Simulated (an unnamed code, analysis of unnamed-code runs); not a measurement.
# Migration in CsBr (Pm-3m): Hg_Cs exchanging with V_Cs, charge 0

Aim: the barrier of one jump in CsBr (Pm-3m) at charge 0: Hg_Cs exchanging with V_Cs. The model is a cell of 54 host atoms with 1 site emptied and Hg put on another atom's site; Hg is the atom that moves.

Program: the unnamed code. Level of theory: plane-wave PAW DFT, PBEsol; relaxation of all atoms of a defect supercell; PAW set soft_1. Results are calculated unless marked as measured.

## 1. Starting point

The cell holds 53 atoms: 25 Cs, 27 Br and 1 Hg. Its edges and angles: a = 12.728 Å, b = 12.728 Å, c = 12.728 Å, α = 90.0°, β = 90.0°, γ = 90.0°. It derives from CsBr (space group Pm-3m). Nearest the centre at fractional (0.500, 0.667, 0.667): Hg35 at 2.12 Å, Br36 at 3.00 Å, Br30 at 3.00 Å, Br34 at 3.00 Å, Br28 at 3.00 Å, Cs41 at 4.74 Å, Cs49 at 4.74 Å, Cs31 at 4.74 Å.

The cell's shortest repeat is 12.7 Å.

## 2. Relaxation of the start point, charge 0

The ends come first: from an unrelaxed start the top is counted from too high an energy, and the barrier comes out too low. Small random displacements break the symmetry of the ideal sites, so that the defect can distort if it gains by it.

Contents of q0.start/input.yaml:

```yaml
crystal:
  lattice:
    - [12.72793179, 0.0, 0.0]
    - [0.0, 12.72793179, 0.0]
    - [0.0, 0.0, 12.72793179]
  atoms:
    - { symbol: Cs, position: [0.0, 0.0, 0.0] }
    - { symbol: Br, position: [0.16666667, 0.16666667, 0.16666667] }
    - { symbol: Cs, position: [0.0, 0.0, 0.33333333] }
    - { symbol: Br, position: [0.16666667, 0.16666667, 0.5] }
    - { symbol: Cs, position: [0.0, 0.0, 0.66666667] }
    - { symbol: Br, position: [0.16666667, 0.16666667, 0.83333333] }
    - { symbol: Cs, position: [0.0, 0.33333333, 0.0] }
    - { symbol: Br, position: [0.16666667, 0.5, 0.16666667] }
    - { symbol: Cs, position: [0.0, 0.33333333, 0.33333333] }
    - { symbol: Br, position: [0.16666667, 0.5, 0.5] }
    - { symbol: Cs, position: [0.0, 0.33333333, 0.66666667] }
    - { symbol: Br, position: [0.16666667, 0.5, 0.83333333] }
    - { symbol: Cs, position: [0.0, 0.66666667, 0.0] }
    - { symbol: Br, position: [0.16666667, 0.83333333, 0.16666667] }
    - { symbol: Cs, position: [0.0, 0.66666667, 0.33333333] }
    - { symbol: Br, position: [0.16666667, 0.83333333, 0.5] }
    - { symbol: Cs, position: [0.0, 0.66666667, 0.66666667] }
    - { symbol: Br, position: [0.16666667, 0.83333333, 0.83333333] }
    - { symbol: Cs, position: [0.33333333, 0.0, 0.0] }
    - { symbol: Br, position: [0.5, 0.16666667, 0.16666667] }
    - { symbol: Cs, position: [0.33333333, 0.0, 0.33333333] }
    - { symbol: Br, position: [0.5, 0.16666667, 0.5] }
    - { symbol: Cs, position: [0.33333333, 0.0, 0.66666667] }
    - { symbol: Br, position: [0.5, 0.16666667, 0.83333333] }
    - { symbol: Cs, position: [0.33333333, 0.33333333, 0.0] }
    - { symbol: Br, position: [0.5, 0.5, 0.16666667] }
    - { symbol: Cs, position: [0.33333333, 0.33333333, 0.33333333] }
    - { symbol: Br, position: [0.5, 0.5, 0.5] }
    - { symbol: Cs, position: [0.33333333, 0.33333333, 0.66666667] }
    - { symbol: Br, position: [0.5, 0.5, 0.83333333] }
    - { symbol: Cs, position: [0.33333333, 0.66666667, 0.0] }
    - { symbol: Br, position: [0.5, 0.83333333, 0.16666667] }
    - { symbol: Cs, position: [0.33333333, 0.66666667, 0.33333333] }
    - { symbol: Br, position: [0.5, 0.83333333, 0.5] }
    - { symbol: Hg, position: [0.33333333, 0.66666667, 0.66666667] }
    - { symbol: Br, position: [0.5, 0.83333333, 0.83333333] }
    - { symbol: Cs, position: [0.66666667, 0.0, 0.0] }
    - { symbol: Br, position: [0.83333333, 0.16666667, 0.16666667] }
    - { symbol: Cs, position: [0.66666667, 0.0, 0.33333333] }
    - { symbol: Br, position: [0.83333333, 0.16666667, 0.5] }
    - { symbol: Cs, position: [0.66666667, 0.0, 0.66666667] }
    - { symbol: Br, position: [0.83333333, 0.16666667, 0.83333333] }
    - { symbol: Cs, position: [0.66666667, 0.33333333, 0.0] }
    - { symbol: Br, position: [0.83333333, 0.5, 0.16666667] }
    - { symbol: Cs, position: [0.66666667, 0.33333333, 0.33333333] }
    - { symbol: Br, position: [0.83333333, 0.5, 0.5] }
    - { symbol: Cs, position: [0.66666667, 0.33333333, 0.66666667] }
    - { symbol: Br, position: [0.83333333, 0.5, 0.83333333] }
    - { symbol: Cs, position: [0.66666667, 0.66666667, 0.0] }
    - { symbol: Br, position: [0.83333333, 0.83333333, 0.16666667] }
    - { symbol: Cs, position: [0.66666667, 0.66666667, 0.33333333] }
    - { symbol: Br, position: [0.83333333, 0.83333333, 0.5] }
    - { symbol: Br, position: [0.83333333, 0.83333333, 0.83333333] }
basis:
  ecutwfc: 420
  xc_grid: 2
hamiltonian:
  xc: pbesol
  pseudopotentials: { kind: paw, paw: { folder: soft_1 }, xc_functional: pbe }
kpoints:
  mp_grid: { grid: [1, 1, 1], shift: [0.25, 0.25, 0.25] }
scf:
  occupations: { method: fixed }
  max_iter: 120
output:
  forces: true
relax:
  f_tol: 0.02
  max_steps: 70
  random_displacement: { amplitude: 0.03, seed: 4984 }
```

On the command line:

```bash
dft run input.yaml --threads 4 --pin off --max-ram 8478MiB --backend cpu --events-out ev --progress --plain --runs-dir out
```

Numbers of over 12 decimals in the logs are rounded to 6 here.

The program printed:

```text
[... repeated set-up lines and file paths are left out, and long positions are rounded to six places ...]
The last accepted step is kept in <dir> (removed where the run ends without a failure and the disk answers)
Engine: dft, aarch64-unknown-linux-gnu
Pseudopotentials: kind: paw
Pseudopotential: Cs, paw, valence charge 9, recommended cutoff 420 eV (normal), soft_1/Cs.paw
Pseudopotential: Br, paw, valence charge 7, recommended cutoff 420 eV (normal), soft_1/Br.paw
Pseudopotential: Hg, paw, valence charge 20, recommended cutoff 420 eV (normal), soft_1/Hg.paw
Functional definition: PBEsol
  exchange = pbesol_x
  correlation = pbesol_c
Crystal: 53 atoms, lattice volume = 2061.928 Å³
Basis set: ecut = 420 eV, 40339 PW (Γ), exchange–correlation on 180×180×180 points (8 copies of the dense FFT grid, shifted against one another)
Bands: 270, of which v1, the nominal top of the filled ones, is band 217 counted from 1 (216 counted from 0)
Symmetry: 1 space group operations
k-points: 1
Non-local potential: Cs, projectors of the file, l = 0: 3, l = 1: 2, l = 2: 2, l = 3: 2
Non-local potential: Br, projectors of the file, l = 0: 2, l = 1: 2, l = 2: 2
Non-local potential: Hg, projectors of the file, l = 0: 3, l = 1: 2, l = 2: 2, l = 3: 1
PAW form: soft (Blöchl's): semilocal exchange-correlation on the pseudo side does not see the compensation charge
PAW frozen core: Cs, regenerated for the run's functional, and the local potential with it (the file was generated under x = pbe(κ = 0.804, μ = 0.219515), c = pbe(β = 0.066725))
PAW frozen core: Br, regenerated for the run's functional, and the local potential with it (the file was generated under x = pbe(κ = 0.804, μ = 0.219515), c = pbe(β = 0.066725))
PAW frozen core: Hg, regenerated for the run's functional, and the local potential with it (the file was generated under x = pbe(κ = 0.804, μ = 0.219515), c = pbe(β = 0.066725))
PAW one-centre angular grid: Cs, 194 points (default); XC on 64 Gauss nodes
PAW one-centre angular grid: Br, 110 points (default); XC on 64 Gauss nodes
PAW one-centre angular grid: Hg, 590 points (default); XC on 64 Gauss nodes
Initial density: superposition of atomic densities (chi_scale 0.1, normalization cell, long waves kept (reshape's long-wave potential 0.36 eV rms))
Initial wavefunctions: pseudopotential atomic-orbital guess
Functional: x = pbesol(κ = 0.804, μ = 0.123457), c = pbesol(β = 0.046)
SCF iter   1: F=—  HF=-227309.871370 eV  |F-HF|=—  |Δ(HF+E_count)|=         —  Δρ=2.99e-2  dr2=5.77e1  ethr=3.10e-3  ⟨swp⟩=6.0  Hψ=795  notcnv=0  defer=51
preconditioner: auto → Resta (q_TF=auto, 2.104 Å⁻¹)  ε∞=3.2  [insulator: Δε(μ)=1.188 eV  Ē_g=10.655 eV  n_scr=340 (ndim 8)  ℏωp=15.9 eV  f_vac=0.010  ε∞_Penn≈3.2]
SCF iter   2: F=—  HF=-227293.266848 eV  |F-HF|=—  |Δ(HF+E_count)|=    1.66e1  Δρ=1.03e-2  dr2=6.46e0  ethr=3.10e-3  ⟨swp⟩=5.0  Hψ=645  notcnv=0  defer=51
SCF iter   3: F=—  HF=-227290.856286 eV  |F-HF|=—  |Δ(HF+E_count)|=    2.41e0  Δρ=3.31e-3  dr2=5.01e-1  ethr=1.49e-3  ⟨swp⟩=3.0  Hψ=379  notcnv=0  defer=52
SCF iter   4: F=—  HF=-227290.739751 eV  |F-HF|=—  |Δ(HF+E_count)|=   1.17e-1  Δρ=8.18e-3  dr2=6.87e0  ethr=1.16e-4  ⟨swp⟩=8.0  Hψ=525  notcnv=0  defer=52
SCF iter   5: F=—  HF=-227290.773858 eV  |F-HF|=—  |Δ(HF+E_count)|=   3.41e-2  Δρ=1.80e-3  dr2=2.14e-1  ethr=1.16e-4  ⟨swp⟩=6.0  Hψ=307  notcnv=0  defer=51
SCF iter   6: F=—  HF=-227290.763904 eV  |F-HF|=—  |Δ(HF+E_count)|=   9.95e-3  Δρ=1.27e-3  dr2=1.37e-1  ethr=4.94e-5  ⟨swp⟩=2.0  Hψ=309  notcnv=0  defer=51
SCF iter   7: F=—  HF=-227290.765036 eV  |F-HF|=—  |Δ(HF+E_count)|=   1.13e-3  Δρ=1.15e-3  dr2=1.22e-1  ethr=3.15e-5  ⟨swp⟩=2.0  Hψ=234  notcnv=0  defer=51
SCF iter   8: F=—  HF=-227290.758876 eV  |F-HF|=—  |Δ(HF+E_count)|=   6.16e-3  Δρ=9.30e-4  dr2=8.63e-2  ethr=2.81e-5  ⟨swp⟩=4.0  Hψ=224  notcnv=0  defer=51
SCF iter   9: F=—  HF=-227290.753074 eV  |F-HF|=—  |Δ(HF+E_count)|=   5.80e-3  Δρ=7.84e-4  dr2=6.44e-2  ethr=1.99e-5  ⟨swp⟩=1.0  Hψ=221  notcnv=0  defer=51
SCF iter  10: F=—  HF=-227290.747437 eV  |F-HF|=—  |Δ(HF+E_count)|=   5.64e-3  Δρ=6.40e-4  dr2=4.30e-2  ethr=1.48e-5  ⟨swp⟩=4.0  Hψ=224  notcnv=0  defer=52
SCF iter  11: F=—  HF=-227290.743408 eV  |F-HF|=—  |Δ(HF+E_count)|=   4.03e-3  Δρ=5.12e-4  dr2=2.77e-2  ethr=9.92e-6  ⟨swp⟩=1.0  Hψ=221  notcnv=0  defer=51
SCF iter  12: F=—  HF=-227290.738748 eV  |F-HF|=—  |Δ(HF+E_count)|=   4.66e-3  Δρ=3.05e-4  dr2=9.46e-3  ethr=6.37e-6  ⟨swp⟩=5.0  Hψ=294  notcnv=0  defer=51
SCF iter  13: F=—  HF=-227290.736037 eV  |F-HF|=—  |Δ(HF+E_count)|=   2.71e-3  Δρ=8.85e-5  dr2=2.64e-4  ethr=2.18e-6  ⟨swp⟩=5.0  Hψ=439  notcnv=0  defer=51
SCF iter  14: F=—  HF=-227290.735947 eV  |F-HF|=—  |Δ(HF+E_count)|=   8.99e-5  Δρ=2.74e-5  dr2=2.86e-5  ethr=6.08e-8  ⟨swp⟩=2.0  Hψ=437  notcnv=0  defer=51
SCF iter  15: F=—  HF=-227290.735959 eV  |F-HF|=—  |Δ(HF+E_count)|=   1.21e-5  Δρ=6.37e-5  dr2=1.49e-4  ethr=2.30e-9  ⟨swp⟩=4.0  Hψ=896  notcnv=0  recentre
SCF iter  16: F=—  HF=-227290.735948 eV  |F-HF|=—  |Δ(HF+E_count)|=   1.12e-5  Δρ=2.65e-5  dr2=2.65e-5  ethr=6.58e-9  ⟨swp⟩=2.0  Hψ=386  notcnv=0  defer=51
SCF iter  17: F=-227290.735947 eV  HF=-227290.735947 eV  |F-HF|=1.25e-7  |Δ(HF+E_count)|=   9.49e-7  Δρ=4.76e-6  dr2=9.46e-7  ethr=2.30e-9  ⟨swp⟩=2.0  Hψ=683  notcnv=0
SCF 1 converged in 17 iterations: F = -227290.735947 eV  dr2 = 9.46e-7
  greatest PAW one-centre occupation: 1.000 electrons in one spin orbital (limit 2), on the Hg atom at site 34 (counted from 0), in its partial waves of l = 0
relax step   1: F+E_penalty+E_count = -227290.73594681 eV  Δ(F+E_penalty+E_count) = +0.000e0 eV  max|allowed force component| = 3.364e-1 eV/Å  Δτ_max = 0.0000 Å  (17 SCF iters, dr2 threshold 1.00e-5 eV, accepted)
[... the SCF cycles and remarks between the steps are left out from here to the last step ...]
relax step   2: F+E_penalty+E_count = -227291.17360542 eV  Δ(F+E_penalty+E_count) = -4.377e-1 eV  max|allowed force component| = 3.026e-1 eV/Å  Δτ_max = 0.1155 Å  (7 SCF iters, dr2 threshold 7.07e-6 eV, accepted)
relax step   3: F+E_penalty+E_count = -227291.59610555 eV  Δ(F+E_penalty+E_count) = -4.225e-1 eV  max|allowed force component| = 4.665e-1 eV/Å  Δτ_max = 0.1914 Å  (6 SCF iters, dr2 threshold 5.72e-6 eV, accepted)
relax step   4: F+E_penalty+E_count = -227291.85023189 eV  Δ(F+E_penalty+E_count) = -2.541e-1 eV  max|allowed force component| = 6.465e-1 eV/Å  Δτ_max = 0.1953 Å  (5 SCF iters, dr2 threshold 1.00e-4 eV, accepted)
relax step   5: F+E_penalty+E_count = -227292.06082222 eV  Δ(F+E_penalty+E_count) = -2.106e-1 eV  max|allowed force component| = 6.924e-1 eV/Å  Δτ_max = 0.1960 Å  (5 SCF iters, dr2 threshold 1.00e-4 eV, accepted)
relax step   6: F+E_penalty+E_count = -227292.25831995 eV  Δ(F+E_penalty+E_count) = -1.975e-1 eV  max|allowed force component| = 6.596e-1 eV/Å  Δτ_max = 0.1925 Å  (5 SCF iters, dr2 threshold 1.00e-4 eV, accepted)
relax step   7: F+E_penalty+E_count = -227292.46394707 eV  Δ(F+E_penalty+E_count) = -2.056e-1 eV  max|allowed force component| = 6.063e-1 eV/Å  Δτ_max = 0.1956 Å  (4 SCF iters, dr2 threshold 1.00e-4 eV, accepted)
relax step   8: F+E_penalty+E_count = -227292.65572911 eV  Δ(F+E_penalty+E_count) = -1.918e-1 eV  max|allowed force component| = 5.190e-1 eV/Å  Δτ_max = 0.1951 Å  (5 SCF iters, dr2 threshold 1.00e-4 eV, accepted)
relax step   9: F+E_penalty+E_count = -227292.81062614 eV  Δ(F+E_penalty+E_count) = -1.549e-1 eV  max|allowed force component| = 3.894e-1 eV/Å  Δτ_max = 0.1951 Å  (5 SCF iters, dr2 threshold 1.00e-4 eV, accepted)
relax step  10: F+E_penalty+E_count = -227292.92609094 eV  Δ(F+E_penalty+E_count) = -1.155e-1 eV  max|allowed force component| = 2.551e-1 eV/Å  Δτ_max = 0.2000 Å  (6 SCF iters, dr2 threshold 8.53e-5 eV, accepted)
relax step  11: F+E_penalty+E_count = -227293.00444379 eV  Δ(F+E_penalty+E_count) = -7.835e-2 eV  max|allowed force component| = 1.416e-1 eV/Å  Δτ_max = 0.2000 Å  (6 SCF iters, dr2 threshold 2.79e-5 eV, accepted)
relax step  12: F+E_penalty+E_count = -227293.03320958 eV  Δ(F+E_penalty+E_count) = -2.877e-2 eV  max|allowed force component| = 1.826e-2 eV/Å  Δτ_max = 0.1926 Å  (6 SCF iters, dr2 threshold 6.17e-6 eV, accepted)
relax step  13: F+E_penalty+E_count = -227293.03321045 eV  Δ(F+E_penalty+E_count) = -8.667e-7 eV  max|allowed force component| = 1.828e-2 eV/Å  Δτ_max = 0.0000 Å  (3 SCF iters, accepted)
SCF iter   1: F=—  HF=-227293.036352 eV  |F-HF|=—  |Δ(HF+E_count)|=         —  Δρ=3.73e-4  dr2=7.16e-3  ethr=1.67e-5  ⟨swp⟩=6.0  Hψ=573  notcnv=0  defer=51
SCF iter   2: F=—  HF=-227293.034584 eV  |F-HF|=—  |Δ(HF+E_count)|=   1.77e-3  Δρ=1.52e-4  dr2=7.85e-4  ethr=1.65e-6  ⟨swp⟩=3.0  Hψ=379  notcnv=0  defer=51
SCF iter   3: F=—  HF=-227293.034427 eV  |F-HF|=—  |Δ(HF+E_count)|=   1.57e-4  Δρ=4.15e-5  dr2=4.18e-5  ethr=1.81e-7  ⟨swp⟩=2.0  Hψ=410  notcnv=0  defer=49
SCF iter   4: F=—  HF=-227293.034050 eV  |F-HF|=—  |Δ(HF+E_count)|=   3.77e-4  Δρ=7.45e-6  dr2=3.11e-6  ethr=9.64e-9  ⟨swp⟩=2.0  Hψ=401  notcnv=0  defer=48
SCF iter   5: F=—  HF=-227293.034054 eV  |F-HF|=—  |Δ(HF+E_count)|=   4.20e-6  Δρ=2.85e-6  dr2=3.48e-7  ethr=7.17e-10  ⟨swp⟩=2.0  Hψ=438  notcnv=0  defer=48
SCF iter   6: F=-227293.034055 eV  HF=-227293.034055 eV  |F-HF|=5.34e-8  |Δ(HF+E_count)|=   6.19e-7  Δρ=1.39e-6  dr2=8.29e-8  ethr=2.30e-11  ⟨swp⟩=5.0  Hψ=897  notcnv=0
SCF 14 converged in 6 iterations: F = -227293.034055 eV  dr2 = 8.29e-8
relax step  14: F+E_penalty+E_count = -227293.03405502 eV  Δ(F+E_penalty+E_count) = -8.446e-4 eV  max|allowed force component| = 6.843e-3 eV/Å  Δτ_max = 0.0362 Å  (6 SCF iters, accepted)
SCF converged after 6 iterations
Free energy (F): -227293.034055 eV
Harris-Foulkes:  -227293.034055 eV  (|F-HF|=5.34e-8)
Internal energy: -227293.034055 eV  (E = F + TS)
E sigma→0 (E₀):  -227293.034055 eV
Fermi energy:    3.124173 eV
--- Per-component energies (eV) ---
  E_band       = -2064.302246
  E_kinetic    = 7758.526022
  E_local      = -15053.332419  (includes V_loc(G=0)·N_el)
  E_nonlocal   = 2083.467055
  E_hartree    = 5309.550703
  E_xc         = -9948.311936
  E_vxc        = -6663.226086  (∫ρ·V_xc dr)
  E_paw        = -195505.232321  (= ΣΔE_a)
  E_vpaw       = -808.844553  (= ΣTr[D̂ρ^β])
  E_aug_tail   = 0.000327  (compensation charges beyond the density's cutoff)
  E_ewald      = -21944.125611
  E_core_change = 6.424124  (= ΣΔE_core)
  E_smearing   = -0.000000  (= −TS)
  E_closure    = -0.000000  (closes the sum)
  Σ components = -227293.034055   (vs F -227293.034055, Δ=0.00e0)
--- Forces (eV/Å), atoms counted from 1 ---
  atom   1  Cs    -0.00024676     0.00024352     0.00026676
  atom   2  Br    -0.00026337     0.00008509    -0.00011468
  [... 20 atoms left out ...]
  atom  23  Cs     0.00229201    -0.00059181     0.00002570
  [... 4 atoms left out ...]
  atom  28  Br    -0.00165308     0.00094600    -0.00107277
  [... 1 atom left out ...]
  atom  30  Br    -0.00137006    -0.00065464     0.00231618
  atom  31  Cs     0.00191555     0.00024290    -0.00020622
  [... 2 atoms left out ...]
  atom  34  Br    -0.00132534    -0.00461213     0.00598384
  atom  35  Hg     0.00201580     0.00684265    -0.00412954
  atom  36  Br    -0.00159578    -0.00187731    -0.00363634
  [... 4 atoms left out ...]
  atom  41  Cs    -0.00043993    -0.00098242    -0.00000737
  [... 5 atoms left out ...]
  atom  47  Cs     0.00011019     0.00049755    -0.00045408
  [... 1 atom left out ...]
  atom  49  Cs    -0.00005684     0.00018443    -0.00058826
  [... 4 atoms left out ...]
  max |Σ_I F_I| component: 3.41e-5 eV/Å
--- Relaxed structure (14 steps of the walk, 14 accepted, 0 SCFs on fresh bases) ---
  F+E_penalty+E_count = -227293.03405502 eV   max|allowed force component| = 6.843e-3 eV/Å
  atoms:
    - { symbol: Cs, position: [-0.002984, 0.000306, 0.000261] }
    - { symbol: Br, position: [0.166226, 0.166499, 0.166458] }
    [... 20 atoms left out ...]
    - { symbol: Cs, position: [0.321625, -0.005805, 0.666638] }
    [... 4 atoms left out ...]
    - { symbol: Br, position: [0.497007, 0.515801, 0.515807] }
    [... 1 atom left out ...]
    - { symbol: Br, position: [0.497002, 0.517175, 0.815744] }
    - { symbol: Cs, position: [0.321627, 0.666678, -0.005862] }
    [... 2 atoms left out ...]
    - { symbol: Br, position: [0.497001, 0.815883, 0.517049] }
    - { symbol: Hg, position: [0.496922, 0.666499, 0.666499] }
    - { symbol: Br, position: [0.497073, 0.817240, 0.817238] }
    [... 4 atoms left out ...]
    - { symbol: Cs, position: [0.672217, -0.005784, 0.666615] }
    [... 5 atoms left out ...]
    - { symbol: Cs, position: [0.672194, 0.338778, 0.666260] }
    [... 1 atom left out ...]
    - { symbol: Cs, position: [0.672210, 0.666658, -0.005835] }
    [... 4 atoms left out ...]
```

It took 4.5 min on 4 threads of Arm Neoverse V2, shared host; peak memory 2.9 GiB; 17 min of CPU time.

Relaxation path:

```csv
step,energy less that of the first step (eV),largest force component (eV/Å)
1,0.0000,0.3364
2,-0.4377,0.3026
3,-0.8602,0.4665
4,-1.1143,0.6465
5,-1.3249,0.6924
6,-1.5224,0.6596
7,-1.7280,0.6063
8,-1.9198,0.5190
9,-2.0747,0.3894
10,-2.1901,0.2551
11,-2.2685,0.1416
12,-2.2973,0.0183
13,-2.2973,0.0183
14,-2.2981,0.0068
```

The atoms that moved most (Å, from the sites as typed, ahead of the random displacement, the mean shift of all atoms taken out):

| atom | dx | dy | dz | length |
| --- | --- | --- | --- | --- |
| Hg35 | 2.081 | 0.000 | 0.001 | 2.081 |
| Br30 | -0.040 | 0.221 | -0.221 | 0.315 |
| Br34 | -0.040 | -0.220 | 0.220 | 0.313 |
| Br28 | -0.040 | 0.203 | 0.204 | 0.291 |
| Br36 | -0.039 | -0.203 | -0.202 | 0.289 |
| Cs29 | -0.151 | 0.072 | -0.002 | 0.167 |
| Cs33 | -0.151 | -0.002 | 0.072 | 0.167 |
| Cs31 | -0.151 | 0.002 | -0.072 | 0.167 |

Neighbours of Hg35 at the end:

| atom | distance (Å) |
| --- | --- |
| Br30 | 2.687 |
| Br34 | 2.690 |
| Br28 | 2.713 |
| Br36 | 2.713 |
| Cs31 | 4.730 |
| Cs49 | 4.730 |
| Cs29 | 4.730 |
| Cs23 | 4.730 |
| Cs47 | 4.730 |
| Cs41 | 4.730 |
| Cs33 | 4.730 |
| Cs51 | 4.731 |

Read from the output:

```
free energy                                                                                       : -227293.0341 eV
r.m.s. move of the farther half of the atoms                                                      : 0.01753 Å
largest move from the ideal geometry of this structure, a common shift of the far atoms taken out : 2.113 Å
```

The relaxation gained 2.298 eV and ended with a largest force component of 0.0068 eV/Å.

(Part 1 of 2 ends here.)

[Logs are printed without paths, hosts, clocks, repeated set-up lines and the standing remarks that a program may print on its own settings, such as how far it seeks lower states.]

[Hosts, paths, dates, database ids (printed as entryN), source tags and the programs' standing remarks are cut or masked in the printed files.]
